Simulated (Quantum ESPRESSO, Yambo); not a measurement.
Planning a run of Quantum ESPRESSO 7.5 on Mg2Ge (Fm-3m). The input:

```
&control
  calculation = 'nscf'
  prefix = 'x'
  outdir = 'o'
  pseudo_dir = 'pseudo'
/
&system
  ibrav = 0
  nat = 3
  ntyp = 2
  ecutwfc = 116.0
  nbnd = 179
  force_symmorphic = .true.
/
&electrons
  conv_thr = 1e-9
  electron_maxstep = 80
  diago_full_acc = .true.
  diago_thr_init = 5e-6
/
ATOMIC_SPECIES
  Mg 24.305 Mg.upf
  Ge 72.63 Ge.upf
CELL_PARAMETERS angstrom
  -0.0000000000 3.1890000000 3.1890000000
  3.1890000000 -0.0000000000 3.1890000000
  3.1890000000 3.1890000000 -0.0000000000
ATOMIC_POSITIONS crystal
  Mg 0.2500000000 0.2500000000 0.2500000000
  Mg 0.7500000000 0.7500000000 0.7500000000
  Ge 0.0000000000 0.0000000000 0.0000000000
K_POINTS automatic
  4 4 4 0 0 0
```

The database entry behind the starting cell differs from later determinations by our own check (0.1 to 0.3 % short, probably kX units), so it need not match the best structure at ambient conditions.

```sh
OMP_NUM_THREADS=1 mpirun -n 4 pw.x -nk 4 -in pw.in > pw.out
```

Question: How long will it take on 4 MPI ranks of AMD EPYC 7571, shared host, and how much memory?

It took 81 s; on shared hardware allow 41 s to 2.7 min. Peak host memory was 0.83 GiB.

[Paths, hosts, dates, memory and timing lines, banners, echoed tables and standing remarks are left out of the program output.]

[Logs are printed without paths, hosts, clocks, repeated set-up lines and the standing remarks that a program may print on its own settings, such as how far it seeks lower states.]

[Runs of the session that timed out or met a known fault of the program may be left out.]

[Hosts, paths, dates, database ids (printed as entryN), source tags and the programs' standing remarks are cut or masked in the printed files.]
